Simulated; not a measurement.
## The substitutional impurity Be_Ga in GaP (F-43m) at charge +1

Aim: the structure, spin and electronic states of Be_Ga in GaP (F-43m) with charge +1. The model is a cell of 54 host atoms with 1 Ga taken out and 1 Be put in.

Method: plane-wave PAW DFT, r2SCAN and HSE06; relaxation and single points of a defect supercell at fixed charge in a uniform background.

This is a report of a sequence of runs, with most program output left out.

In doubt: the hybrid run may have settled on a false gap or state (step 4), so the values of those runs are not to be relied on.

## 1. Starting point

The cell holds 54 atoms: 26 Ga, 27 P and 1 Be. Cell: a = 11.565 Å, b = 11.565 Å, c = 11.565 Å, α = 60.0°, β = 60.0°, γ = 60.0°. It derives from GaP (space group F-43m). Nearest the centre at fractional (0.667, 0.333, 0.667): Be47 at 0.00 Å, P24 at 2.36 Å, P40 at 2.36 Å, P28 at 2.36 Å, P22 at 2.36 Å, Ga41 at 3.85 Å, Ga11 at 3.85 Å, Ga5 at 3.85 Å. The cell carries charge +1.

As a file:

```xyz
54
Lattice="0.0000 8.1774 8.1774 8.1774 0.0000 8.1774 8.1774 8.1774 0.0000" Properties=species:S:1:pos:R:3 pbc="T T T"
Ga    0.0000    0.0000    0.0000
P     4.0887    4.0887    4.0887
Ga    2.7258    2.7258    0.0000
P     6.8145    6.8145    4.0887
Ga    5.4517    5.4517    0.0000
P     9.5404    9.5404    4.0887
Ga    2.7258    0.0000    2.7258
P     6.8145    4.0887    6.8145
Ga    5.4516    2.7258    2.7258
P     9.5403    6.8145    6.8145
Ga    8.1774    5.4517    2.7258
P    12.2662    9.5404    6.8145
Ga    5.4517    0.0000    5.4517
P     9.5404    4.0887    9.5404
Ga    8.1774    2.7258    5.4517
P    12.2662    6.8145    9.5404
Ga   10.9033    5.4517    5.4517
P    14.9920    9.5404    9.5404
Ga    0.0000    2.7258    2.7258
P     4.0887    6.8145    6.8145
Ga    2.7258    5.4516    2.7258
P     6.8145    9.5403    6.8145
Ga    5.4517    8.1774    2.7258
P     9.5404   12.2662    6.8145
Ga    2.7258    2.7258    5.4516
P     6.8145    6.8145    9.5403
Ga    5.4516    5.4516    5.4516
P     9.5403    9.5403    9.5403
Ga    8.1774    8.1774    5.4516
P    12.2662   12.2662    9.5403
Ga    5.4517    2.7258    8.1774
P     9.5404    6.8145   12.2662
Ga    8.1774    5.4516    8.1774
P    12.2662    9.5403   12.2662
Ga   10.9033    8.1774    8.1774
P    14.9920   12.2662   12.2662
Ga    0.0000    5.4517    5.4517
P     4.0887    9.5404    9.5404
Ga    2.7258    8.1774    5.4517
P     6.8145   12.2662    9.5404
Ga    5.4517   10.9033    5.4517
P     9.5404   14.9920    9.5404
Ga    2.7258    5.4517    8.1774
P     6.8145    9.5404   12.2662
Ga    5.4516    8.1774    8.1774
P     9.5403   12.2662   12.2662
Be    8.1774   10.9033    8.1774
P    12.2662   14.9920   12.2662
Ga    5.4517    5.4517   10.9033
P     9.5404    9.5404   14.9920
Ga    8.1774    8.1774   10.9033
P    12.2662   12.2662   14.9920
Ga   10.9033   10.9033   10.9033
P    14.9920   14.9920   14.9920
```

Screening for the image-charge correction: ε∞ = 10.68, ε0 = 12.72, computed on the host (DFPT, PBEsol).

The cell's shortest repeat is 11.6 Å.

## 2. Relaxing the atoms, r2SCAN

Each atom starts 0.05 Å or so off its site in a random direction: a symmetric start keeps its symmetry, and would miss off-centre moves and Jahn–Teller distortions. Forces are taken on a 2×2×2 shifted mesh. The cell holds 1 electron fewer than the neutral one, with a uniform background that keeps it neutral on the whole.

Contents of qp1.relax/input.yaml:

```yaml
crystal:
  lattice:
    - [0.0, 2.7258125, 2.7258125]
    - [2.7258125, 0.0, 2.7258125]
    - [2.7258125, 2.7258125, 0.0]
  atoms:
    - { symbol: Ga, position: [0.0, 0.0, 0.0] }
    - { symbol: P, position: [0.75, 0.75, 0.75] }
  supercell: [3, 3, 3]
  defects: [{ substitution: { at: 46, symbol: Be } }]
total_charge: 1
basis:
  ecutwfc: 500
  xc_grid: 2
hamiltonian:
  xc: r2scan
  pseudopotentials: { kind: paw, paw: { folder: soft_1 } }
kpoints:
  mp_grid: { grid: [2, 2, 2], shift: [0.5, 0.5, 0.5] }
scf:
  occupations: { method: fixed }
  max_iter: 80
output:
  forces: true
  charged_corrections:
    epsilon: 10.68
    static_epsilon: 12.72
    defect_position: [0.666667, 0.333333, 0.666667]
relax:
  f_tol: 0.02
  max_steps: 60
  random_displacement: { amplitude: 0.05, seed: 4295 }
checkpoint:
  write: "../qp1.relax.run"
  compress: false
  write_wavefunctions: true
  write_every: 100000
```

On the command line:

```bash
dft run input.yaml --threads 32 --pin off --max-ram 84787MiB --backend cuda --events-out ev --progress --plain --runs-dir out --max-vram 78GiB
```

Wall time 8.4 s (1 × NVIDIA GB200 with 32 threads of Arm Neoverse V2, shared host); peak memory 3 GiB.

The steps of the relaxation:

| step | energy less that of the first step (eV) | largest force component (eV/Å) |
| --- | --- | --- |
| 1 | 0.0000 | 1.1824 |
| 2 | -1.0472 | 0.3726 |
| 3 | -1.1674 | 0.0697 |
| 4 | -1.1622 | 0.1013 |
| 5 | -1.1734 | 0.0117 |

Relaxation step 4 was tried and not accepted.

The atoms that moved most (Å, from the sites as typed, ahead of the random displacement, the mean shift of all atoms taken out):

| atom | dx | dy | dz | length |
| --- | --- | --- | --- | --- |
| P22 | 0.082 | 0.088 | 0.084 | 0.147 |
| P24 | -0.078 | -0.071 | 0.086 | 0.136 |
| P28 | -0.077 | 0.084 | -0.073 | 0.135 |
| P40 | 0.082 | -0.072 | -0.073 | 0.132 |
| Ga53 | -0.034 | -0.028 | -0.035 | 0.056 |
| Ga11 | -0.024 | -0.034 | -0.035 | 0.054 |
| Ga43 | -0.033 | -0.034 | -0.026 | 0.054 |
| Ga5 | 0.029 | -0.035 | 0.015 | 0.048 |

The largest force component ends at 0.0117 eV/Å, within the tolerance of 0.02 eV/Å. The energy fell by 1.17 eV, counted from the randomly displaced start.

Neighbours of Be47 at the end:

| atom | distance (Å) |
| --- | --- |
| P22 | 2.194 |
| P28 | 2.224 |
| P24 | 2.230 |
| P40 | 2.246 |
| Ga29 | 3.797 |
| Ga45 | 3.803 |
| Ga25 | 3.806 |
| Ga35 | 3.807 |
| Ga41 | 3.810 |
| Ga51 | 3.813 |
| Ga37 | 3.817 |
| Ga53 | 3.818 |
| Ga9 | 3.819 |
| Ga5 | 3.821 |
| Ga43 | 3.823 |
| Ga11 | 3.829 |

## 3. Single point on the relaxed structure

This run also reports how far each state near the gap is spread.

Contents of qp1.semi/input.yaml:

```yaml
crystal:
  checkpoint: "../qp1.relax.run"
  host: checkpoint
total_charge: 1
basis:
  ecutwfc: 500
  xc_grid: 2
hamiltonian:
  xc: r2scan
  pseudopotentials: { kind: paw, paw: { folder: soft_1 } }
kpoints:
  mp_grid: { grid: [2, 2, 2], shift: [0.5, 0.5, 0.5] }
scf:
  occupations: { method: fixed }
  max_iter: 80
output:
  forces: true
  charged_corrections:
    epsilon: 10.68
    static_epsilon: 12.72
    defect_position: [0.666667, 0.333333, 0.666667]
  eigenvalues: true
  eigenstates: { localisation: true }
checkpoint:
  read: "../qp1.relax.run"
  write: "../qp1.semi.run"
  compress: false
  write_wavefunctions: false
  write_every: 100000
```

It took 3 s on 1 × NVIDIA GB200 with 32 threads; peak memory 2 GiB; 27 s of CPU time.

From eigenstates.tsv, first k-point; energies on the run's zero. The participation number counts the atoms that a state is spread over, of 54; bands count from 0.

| spin | band | energy (eV) | occupation | participation | largest share on | share |
| --- | --- | --- | --- | --- | --- | --- |
| both | 231 | 5.833 | 2.00 | 39.2 | P28 | 0.05 |
| both | 232 | 5.840 | 2.00 | 39.9 | P40 | 0.06 |
| both | 233 | 5.858 | 2.00 | 43.0 | P22 | 0.05 |
| both | 234 | 6.060 | 2.00 | 45.0 | P28 | 0.03 |
| both | 235 | 6.079 | 2.00 | 44.7 | P40 | 0.04 |
| both | 236 | 6.637 | 2.00 | 42.1 | P28 | 0.04 |
| both | 237 | 6.656 | 0.00 | 41.7 | P40 | 0.04 |
| both | 238 | 8.870 | 0.00 | 50.3 | Ga13 | 0.03 |
| both | 239 | 8.902 | 0.00 | 53.5 | Ga49 | 0.02 |
| both | 240 | 8.904 | 0.00 | 53.5 | Ga1 | 0.02 |
| both | 241 | 8.969 | 0.00 | 51.6 | Ga29 | 0.03 |

## 4. Single point, HSE06

Exact exchange opens the gap and lessens the self-interaction that spreads bound carriers; this run is a single point, since a relaxation would cost many times more. This run also reports how far each state near the gap is spread.

qp1.hybm/input.yaml, as its differences from qp1.semi/input.yaml of step 3:

```diff
@@ -5,6 +5,6 @@
 basis:
-  ecutwfc: 500
+  ecutwfc: 420
   xc_grid: 2
 hamiltonian:
-  xc: r2scan
+  xc: hse06
   pseudopotentials: { kind: paw, paw: { folder: soft_1 } }
@@ -24,4 +24,3 @@
 checkpoint:
-  read: "../qp1.relax.run"
-  write: "../qp1.semi.run"
+  write: "../qp1.hybm.run"
   compress: false
```

Run time: 26 s. Hardware: 1 × NVIDIA GB200 with 32 threads; peak memory 3.9 GiB; 2 min of CPU time.

Under HSE06 at a 2×2×2 shifted mesh the largest force component on this structure is 0.06 eV/Å.

From the caveats of place-levels on the HSE06 run of this state at a 2×2×2 shifted mesh, each cut to its opening words:

- charge +1: how wide its charge is, is not read beside other atoms or cores, and a band state would take no correction
- charge +1: a band-filling correction moves a carrier to the host's band edge, which changes its energy by -0.253 eV
- charge +1: filled levels lie above empty ones at the fixed electron count
- charge +1: flagged: frontier gap under zero transfer term shift

## 5. Outcome

```yaml
charge: +1
total_moment: none, the run has no spin polarisation
energy_gained_in_the_first_finished_relaxation_of_this_state_as_set_up: 1.17 eV, from the randomly displaced start
largest_displacement_from_the_ideal_sites_r2scan: 0.15 Å
neighbours_of_be47_r2scan: P 2.19, P 2.22, P 2.23, P 2.25, Ga 3.80, Ga 3.80, Ga 3.81, Ga 3.81, Ga 3.81, Ga 3.81, Ga 3.82, Ga 3.82, Ga 3.82, Ga 3.82 Å
move_of_be47_off_its_site: 0.02 Å
states_at_the_filling_edge_r2scan_2x2x2_shifted_mesh: highest filled above lowest empty
states_at_the_filling_edge_hse06_2x2x2_shifted_mesh: highest filled above lowest empty
```

In words: At charge +1 the cell relaxes by 1.17 eV from its start (a figure that depends in part on that start) in its first finished relaxation; after the last one (r2SCAN) atoms stand up to 0.15 Å from the ideal sites. place-levels (HSE06) holds charge +1 at 0 μB (lowest) and 2 μB (0.11 eV over the lowest), and puts (+1/0) at 0.00 eV (with band filling) (no change of the lowest state) above the valence top, with a gap of 2.29 eV. The energy fell by 1.173 eV from the randomly displaced start; against the sites as typed, P22 ends farthest off, by 0.15 Å, once the mean shift is taken out. Under r2SCAN at a 2×2×2 shifted mesh, the highest filled level lies above the lowest empty one, over k-points or spin channels, which fixed occupations don't describe. Under r2SCAN at a 2×2×2 shifted mesh, the place-levels run that reads this state adds a band-filling term of -0.33 eV, which it does where it finds carriers beyond a band edge of the host. Under HSE06 at a 2×2×2 shifted mesh, the highest filled level lies above the lowest empty one, over k-points or spin channels, which fixed occupations don't describe. Under HSE06 at a 2×2×2 shifted mesh, the place-levels run that reads this state adds a band-filling term of -0.25 eV, which it does where it finds carriers beyond a band edge of the host. Keep in mind (r2SCAN results): r2SCAN makes the gap too small and tends to spread out bound carriers.

[Logs are printed without paths, hosts, clocks, repeated set-up lines and the standing remarks that a program may print on its own settings, such as how far it seeks lower states.]

[Hosts, paths, dates, database ids (printed as entryN), source tags and the programs' standing remarks are cut or masked in the printed files.]

[A defect's name tells the site on which it was built; relaxed atoms can leave that site.]

[For some hosts the program warned that the k-mesh of the response run may be too coarse for force constants and the static dielectric constant; such warnings are not shown here.]
